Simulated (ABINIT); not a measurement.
## Diamond (Fd-3m, 2 atoms a cell): G0W0 in ABINIT against the exchange cutoff

Aim: move the exchange cutoff of a G0W0 run on Diamond (Fd-3m, 2 atoms a cell) over a wide range.

Calculated with ABINIT 10.8.3; PBE and many-body steps on it, plane waves.

### Step 1. The structure

Symmetry: Fd-3m, No. 227, cubic system. The conventional cell has a = 3.567 Å, b = 3.567 Å, c = 3.567 Å, α = 90.00°, β = 90.00°, γ = 90.00°. Nearest to C lie 4 C at 1.54 Å.

Coordinates:

```cif
data_structure
_symmetry_space_group_name_H-M 'P 1'
_symmetry_Int_Tables_number 1
_cell_length_a 2.5221
_cell_length_b 2.5221
_cell_length_c 2.5221
_cell_angle_alpha 60.000
_cell_angle_beta 60.000
_cell_angle_gamma 60.000
_cell_volume 11.34
loop_
_atom_site_label
_atom_site_type_symbol
_atom_site_fract_x
_atom_site_fract_y
_atom_site_fract_z
_atom_site_occupancy
C1 C 0.00000 0.00000 0.00000 1
C2 C 0.25000 0.25000 0.25000 1
```

The cell and positions come from the Crystallography Open Database and are kept as given unless a step says otherwise.

### Step 2. Screening, 8×8×8 mesh, 56 bands, screening to 261.2 eV

This step: ABINIT 10.8.3; RPA screening on PBE, plane waves, norm-conserving pseudopotentials.

The RPA dielectric matrix is built and inverted for each q.

File run.abi:

```
acell 3*1.0 Angstrom
rprim 
  -0.000000000000 1.783370000000 1.783370000000
  1.783370000000 0.000000000000 1.783370000000
  1.783370000000 1.783370000000 0.000000000000
ntypat 1
znucl 6
natom 2
typat 1 1
xred 
  0.000000000000 0.000000000000 -0.000000000000
  0.250000000000 0.250000000000 0.250000000000
pp_dirpath "pseudos"
pseudos "C.upf"
ecut 37
ngkpt 8 8 8
nshiftk 1
shiftk 0 0 0
kptopt 1
chksymbreak 0
istwfk *1
occopt 1
irdwfk 1
optdriver 3
nband 56
ecuteps 9.6
inclvkb 2
awtr 1
symchi 1
indata_prefix "in"
outdata_prefix "out"
tmpdata_prefix "tmp"
```

Command:

```
OMP_NUM_THREADS=1 mpirun -n 4 abinit run.abi > log
```

What it wrote:

```text
.Version 10.8.3 of ABINIT. v10.8.2 released Aug 2026.

 Symmetries : space group Fd -3 m (#227); Bravais cF (face-center cubic)
[... echo of the input left out ...]
== DATASET  1 ==================================================================
-   mpi_nproc: 4, omp_nthreads: 1 (-1 if OMP is not activated)

--- !DatasetInfo
iteration_state: {dtset: 1, }
dimensions: {natom: 2, nkpt: 29, mband: 56, nsppol: 1, nspinor: 1, nspden: 1, mpw: 869, }
cutoff_energies: {ecut:  37.0, pawecutdg:  -1.0, }
electrons: {nelect:   8.00000000E+00, charge:   0.00000000E+00, occopt:   1.00000000E+00, tsmear:   1.00000000E-02, }

 SCREENING: Calculation of the susceptibility and dielectric matrices

 Based on a program developped by R.W. Godby, V. Olevano, G. Onida, and L. Reining.
 Incorporated in ABINIT by V. Olevano, G.-M. Rignanese, and M. Torrent.
.Using double precision arithmetic ; gwpc =  8

[... cell and pseudopotentials left out ...]
--------------------------------------------------------------------------------

 ==== K-mesh for the wavefunctions ====
 Number of points in the irreducible wedge :    29
[... list of points left out ...]
 Together with 48 symmetry operations and time-reversal symmetry
 yields   512 points in the full Brillouin Zone.

 ==== Q-mesh for the screening function ====
 Number of points in the irreducible wedge :    29
[... list of points left out ...]
 Together with 48 symmetry operations and time-reversal symmetry
 yields   512 points in the full Brillouin Zone.

 setmesh: FFT mesh size selected  =    20x   20x   20
          total number of points  =         8000

 vcoul_init : cutoff-mode = AUXILIARY_FUNCTION
 q-points for optical limit:   1
     1)      0.000010    0.000020    0.000030

- screening: taking advantage of time-reversal symmetry
- Maximum band index for partially occupied states nbvw = 4
- Remaining bands to be divided among processors   nbcw = 52
- Number of bands treated by each node ~13

 Number of electrons calculated from density =    8.0000; Expected =    8.0000
 average of density, n =  0.104505
 r_s =    1.3170
 omega_plasma =   31.1835 [eV]

 calculating chi0 at frequencies [eV] :
  1    0.000000E+00    0.000000E+00
  2    0.000000E+00    3.118352E+01

--------------------------------------------------------------------------------
  q-point number  1        q = ( 0.000000, 0.000000, 0.000000) [r.l.u.]
--------------------------------------------------------------------------------
[... chi0 elements left out ...]
 For q-point:  0.000010 0.000020 0.000030
  dielectric constant =   5.5095
  dielectric constant without local fields =   5.9484

  Average fulfillment of the sum rule on Im[epsilon] for q-point    1 :     85.44  [%]
[... wings left out ...]
  q-point number  2        q = ( 0.125000, 0.000000, 0.000000) [r.l.u.]
--------------------------------------------------------------------------------
[... chi0 elements left out ...]
  Average fulfillment of the sum rule on Im[epsilon] for q-point    2 :     97.24  [%]

 [... 27 further q-points ...]
```

The job ended after 22 s (4 MPI ranks of AMD EPYC 9R45, shared host; peak memory 0.65 GiB; 86 s of CPU time).

This step gave:

```yaml
eps_infinity_with_local_fields_on_this_mesh_along_the_program_s_q_direction: 5.510
the_same_without_local_fields: 5.948
plasma_frequency: 31.18 eV
plane_waves_in_the_screening_matrix: 113
```

Local fields lower ε∞ by 7 %.

### Step 3. 3.7 Ha

This step: G0W0 on PBE, plane waves, norm-conserving pseudopotentials.

run.abi, as its differences from that of step 2:

```diff
@@ -23,8 +23,17 @@
 irdwfk 1
-optdriver 3
+optdriver 4
 nband 56
+gwcalctyp 0
+ecutsigx 3.7
+symsigma 1
+nkptgw 2
+kptgw 
+  0.0000000000 0.0000000000 0.0000000000
+  0.3750000000 0.3750000000 0.0000000000
+bdgw 
+  2 7
+  3 6
 ecuteps 9.6
-inclvkb 2
-awtr 1
-symchi 1
+irdscr 1
+ppmodel 1
 indata_prefix "in"
```

What it wrote:

```text
.Version 10.8.3 of ABINIT. v10.8.2 released Aug 2026.

 Symmetries : space group Fd -3 m (#227); Bravais cF (face-center cubic)
[... echo of the input left out ...]
== DATASET  1 ==================================================================
-   mpi_nproc: 4, omp_nthreads: 1 (-1 if OMP is not activated)

--- !DatasetInfo
iteration_state: {dtset: 1, }
dimensions: {natom: 2, nkpt: 29, mband: 56, nsppol: 1, nspinor: 1, nspden: 1, mpw: 869, }
cutoff_energies: {ecut:  37.0, pawecutdg:  -1.0, }
electrons: {nelect:   8.00000000E+00, charge:   0.00000000E+00, occopt:   1.00000000E+00, tsmear:   1.00000000E-02, }

 SIGMA: Calculation of the GW corrections

 Based on a program developped by R.W. Godby, V. Olevano, G. Onida, and L. Reining.
 Incorporated in ABINIT by V. Olevano, G.-M. Rignanese, and M. Torrent.
.Using double precision arithmetic ; gwpc =  8

[... cell and pseudopotentials left out ...]
--------------------------------------------------------------------------------

 ==== K-mesh for the wavefunctions ====
 Number of points in the irreducible wedge :    29
[... list of points left out ...]
 Together with 48 symmetry operations and time-reversal symmetry
 yields   512 points in the full Brillouin Zone.

 ==== Q-mesh for screening function ====
 Number of points in the irreducible wedge :    29
[... list of points left out ...]
 Together with 48 symmetry operations and time-reversal symmetry
 yields   512 points in the full Brillouin Zone.

 vcoul_init : cutoff-mode = AUXILIARY_FUNCTION
 q-points for optical limit:   1
     1)      0.000010    0.000020    0.000030
 setmesh: FFT mesh size selected  =    20x   20x   20
          total number of points  =         8000

 Number of electrons calculated from density =    8.0000; Expected =    8.0000
 average of density, n =  0.104505
 r_s =    1.3170
 omega_plasma =   31.1835 [eV]

 === KS Band Gaps ===
  >>>> For spin  1
   Minimum direct gap =   5.6255 [eV], located at k-point      :   0.0000  0.0000  0.0000
   Fundamental gap    =   4.1901 [eV], Top of valence bands at :   0.0000  0.0000  0.0000
                                       Bottom of conduction at :   0.3750  0.3750  0.0000
 SIGMA fundamental parameters:
 PLASMON POLE MODEL  1
 number of plane-waves for SigmaX                   27
 number of plane-waves for SigmaC and W             27
 number of plane-waves for wavefunctions           869
 number of bands                                    56
 number of independent spin polarizations            1
 number of spinorial components                      1
 number of k-points in IBZ                          29
 number of q-points in IBZ                          29
 number of symmetry operations                      48
 number of k-points in BZ                          512
 number of q-points in BZ                          512
 number of frequencies for dSigma/dE                 9
 frequency step for dSigma/dE [eV]                0.25
 number of omega for Sigma on real axis              0
 max omega for Sigma on real axis  [eV]           0.00
 zcut for avoiding poles [eV]                     0.10

 EPSILON^-1 parameters (SCR file):
 dimension of the eps^-1 matrix on file            113
 dimension of the eps^-1 matrix used                27
 number of plane-waves for wavefunctions           869
 number of bands                                    56
 number of q-points in IBZ                          29
 number of frequencies                               2
 number of real frequencies                          1
 number of imag frequencies                          1

 matrix elements of self-energy operator (all in [eV])

 Perturbative Calculation

--- !SelfEnergy_ee
iteration_state: {dtset: 1, }
kpoint     : [   0.000,    0.000,    0.000, ]
spin       : 1
KS_gap     :    5.626
QP_gap     :    7.153
Delta_QP_KS:    1.528
data: !SigmaeeData |
     Band     E0 <VxcDFT>   SigX SigC(E0)      Z dSigC/dE  Sig(E)    E-E0       E
        2  10.293 -16.962 -18.262   1.969   0.837  -0.195 -16.403   0.560  10.853
        3  10.293 -16.962 -18.262   1.969   0.837  -0.195 -16.403   0.560  10.853
        4  10.293 -16.962 -18.262   1.969   0.837  -0.195 -16.403   0.560  10.853
        5  15.918 -15.643  -8.578  -4.574   0.838  -0.193 -13.555   2.088  18.006
        6  15.918 -15.643  -8.578  -4.574   0.838  -0.193 -13.555   2.088  18.006
        7  15.918 -15.643  -8.578  -4.574   0.838  -0.193 -13.555   2.088  18.006

--- !SelfEnergy_ee
iteration_state: {dtset: 1, }
kpoint     : [   0.375,    0.375,    0.000, ]
spin       : 1
KS_gap     :    9.944
QP_gap     :   11.421
Delta_QP_KS:    1.477
data: !SigmaeeData |
     Band     E0 <VxcDFT>   SigX SigC(E0)      Z dSigC/dE  Sig(E)    E-E0       E
        3   4.539 -15.969 -19.799   3.544   0.820  -0.219 -16.203  -0.235   4.304
        4   4.539 -15.969 -19.799   3.544   0.820  -0.219 -16.203  -0.235   4.304
        5  14.483 -14.094  -8.079  -4.547   0.846  -0.182 -12.852   1.242  15.725
        6  17.096 -13.238  -6.801  -5.112   0.847  -0.181 -12.116   1.122  18.219

== END DATASET(S) ==============================================================
================================================================================

 -outvars: echo values of variables after computation  --------
           etotal      0.0000000000E+00
            nband          56
             nkpt          29
          spgroup         227
 [... the other variables as echoed above ...]

 Calculation completed.
```

Run time: 2.1 s. Hardware: 4 MPI ranks; peak memory 0.16 GiB.

This step gave:

```yaml
g0w0_gap_on_the_points_computed: 4.872 eV
starting_gap_on_the_mesh: 4.190 eV
k_of_the_valence_top: 0, 0, 0
k_of_the_conduction_bottom: 0.375, 0.375, 0
z_at_the_valence_top: 0.837
z_at_the_conduction_bottom: 0.846
least_direct_g0w0_gap_on_the_computed_points: 7.153 eV
```

### Step 4. 7.4 Ha

run.abi, as its differences from that of step 3:

```diff
@@ -26,3 +26,3 @@
 gwcalctyp 0
-ecutsigx 3.7
+ecutsigx 7.4
 symsigma 1
```

What it wrote:

```text
.Version 10.8.3 of ABINIT. v10.8.2 released Aug 2026.

 Symmetries : space group Fd -3 m (#227); Bravais cF (face-center cubic)
[... echo of the input left out ...]
== DATASET  1 ==================================================================
-   mpi_nproc: 4, omp_nthreads: 1 (-1 if OMP is not activated)

--- !DatasetInfo
iteration_state: {dtset: 1, }
dimensions: {natom: 2, nkpt: 29, mband: 56, nsppol: 1, nspinor: 1, nspden: 1, mpw: 869, }
cutoff_energies: {ecut:  37.0, pawecutdg:  -1.0, }
electrons: {nelect:   8.00000000E+00, charge:   0.00000000E+00, occopt:   1.00000000E+00, tsmear:   1.00000000E-02, }

 SIGMA: Calculation of the GW corrections

 Based on a program developped by R.W. Godby, V. Olevano, G. Onida, and L. Reining.
 Incorporated in ABINIT by V. Olevano, G.-M. Rignanese, and M. Torrent.
.Using double precision arithmetic ; gwpc =  8

[... cell and pseudopotentials left out ...]
--------------------------------------------------------------------------------

 ==== K-mesh for the wavefunctions ====
 Number of points in the irreducible wedge :    29
[... list of points left out ...]
 Together with 48 symmetry operations and time-reversal symmetry
 yields   512 points in the full Brillouin Zone.

 ==== Q-mesh for screening function ====
 Number of points in the irreducible wedge :    29
[... list of points left out ...]
 Together with 48 symmetry operations and time-reversal symmetry
 yields   512 points in the full Brillouin Zone.

 vcoul_init : cutoff-mode = AUXILIARY_FUNCTION
 q-points for optical limit:   1
     1)      0.000010    0.000020    0.000030
 setmesh: FFT mesh size selected  =    20x   20x   20
          total number of points  =         8000

 Number of electrons calculated from density =    8.0000; Expected =    8.0000
[...]
number of omega for Sigma on real axis              0
 max omega for Sigma on real axis  [eV]           0.00
 zcut for avoiding poles [eV]                     0.10

 EPSILON^-1 parameters (SCR file):
 dimension of the eps^-1 matrix on file            113
 dimension of the eps^-1 matrix used                65
 number of plane-waves for wavefunctions           869
 number of bands                                    56
 number of q-points in IBZ                          29
 number of frequencies                               2
 number of real frequencies                          1
 number of imag frequencies                          1

 matrix elements of self-energy operator (all in [eV])

 Perturbative Calculation

--- !SelfEnergy_ee
iteration_state: {dtset: 1, }
kpoint     : [   0.000,    0.000,    0.000, ]
spin       : 1
KS_gap     :    5.626
QP_gap     :    7.386
Delta_QP_KS:    1.760
data: !SigmaeeData |
     Band     E0 <VxcDFT>   SigX SigC(E0)      Z dSigC/dE  Sig(E)    E-E0       E
        2  10.293 -16.962 -19.098   1.611   0.832  -0.202 -17.399  -0.437   9.856
        3  10.293 -16.962 -19.098   1.611   0.832  -0.202 -17.399  -0.437   9.856
        4  10.293 -16.962 -19.098   1.611   0.832  -0.202 -17.399  -0.437   9.856
[...]
--- !SelfEnergy_ee
iteration_state: {dtset: 1, }
kpoint     : [   0.375,    0.375,    0.000, ]
spin       : 1
KS_gap     :    9.944
QP_gap     :   11.539
Delta_QP_KS:    1.595
data: !SigmaeeData |
     Band     E0 <VxcDFT>   SigX SigC(E0)      Z dSigC/dE  Sig(E)    E-E0       E
[...]
5  14.483 -14.094  -8.580  -4.663   0.842  -0.187 -13.377   0.717  15.200
        6  17.096 -13.238  -7.249  -5.201   0.843  -0.186 -12.574   0.664  17.760

== END DATASET(S) ==============================================================
================================================================================

 -outvars: echo values of variables after computation  --------
           etotal      0.0000000000E+00
            nband          56
             nkpt          29
          spgroup         227
 [... the other variables as echoed above ...]

 Calculation completed.
```

Wall time 3 s (4 MPI ranks); peak memory 0.16 GiB; 11 s of CPU time.

Numbers from this step:

* G0W0 gap on the points computed: 5.344 eV
* starting gap on the mesh: 4.190 eV
* k of the valence top: 0, 0, 0
* k of the conduction bottom: 0.375, 0.375, 0
* Z at the valence top: 0.832
* Z at the conduction bottom: 0.842
* least direct G0W0 gap on the computed points: 7.386 eV

[end of part 1 of 2]

[Paths, hosts, dates, memory and timing lines, banners, echoed tables and standing remarks are left out of the program output.]

[Logs are printed without paths, hosts, clocks, repeated set-up lines and the standing remarks that a program may print on its own settings, such as how far it seeks lower states.]

[Runs of the session that timed out or met a known fault of the program may be left out.]

[Hosts, paths, dates, database ids (printed as entryN), source tags and the programs' standing remarks are cut or masked in the printed files.]

[G0W0 gaps are taken among the corrected bands and points alone; a level outside them can change the order at an edge.]

[Where the unnamed code stands beside ABINIT at settings called matched, ABINIT's density can come from a denser mesh and the files from another edition; pairs whose starting gaps differed by over 0.03 eV were left out, so agreement reads better than it is.]
